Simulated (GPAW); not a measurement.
Computed results, one entry a study.

How the form of the self-energy moves the gap of TiO2 (Rutile). Symmetry: P4_2/mnm, No. 136, tetragonal system. The conventional cell has a = 4.592 Å, b = 4.592 Å, c = 2.957 Å, α = 90.00°, β = 90.00°, γ = 90.00°. Nearest to Ti lie 6 O at 1.95 to 1.98 Å. Nearest to O lie 3 Ti at 1.95 to 1.98 Å. Farther neighbours and most contacts between anions are not listed. The calculation used DFT, LDA, plane waves, PAW (and 1 further level or step) in GPAW 26.7.0, with cutoff 600 eV, GPAW PAW setups 1.2.1 data release, 2×2×4 k-mesh, nbands 84 in one of its runs. The G0W0, Godby-Needs plasmon pole is 3.735 eV and the G0W0, full frequency, Hilbert transform is 3.627 eV. The G0W0, multipole is 3.725 eV and the known limits are not at the basis limit; coarse k mesh. It took 4 runs, 57 s in all on 4 MPI ranks of Arm Neoverse V2, shared host (the runs of this entry). G0W0, full frequency, Hilbert transform: −0.108 eV against G0W0, Godby-Needs plasmon pole. G0W0, multipole: −0.010 eV against G0W0, Godby-Needs plasmon pole. The cell and positions come from the Crystallography Open Database and are kept as given unless a step says otherwise. Bands and cutoff are finite, so the gap is not at the basis limit. The miss can reach some tenths of an eV and take either sign; the mesh is an error of its own. The 2×2×4 mesh is coarse for this cell, which bears on the long-range parts of exchange and screening.

[Runs of the session that timed out or met a known fault of the program may be left out.]

[Hosts, paths, dates, database ids (printed as entryN), source tags and the programs' standing remarks are cut or masked in the printed files.]
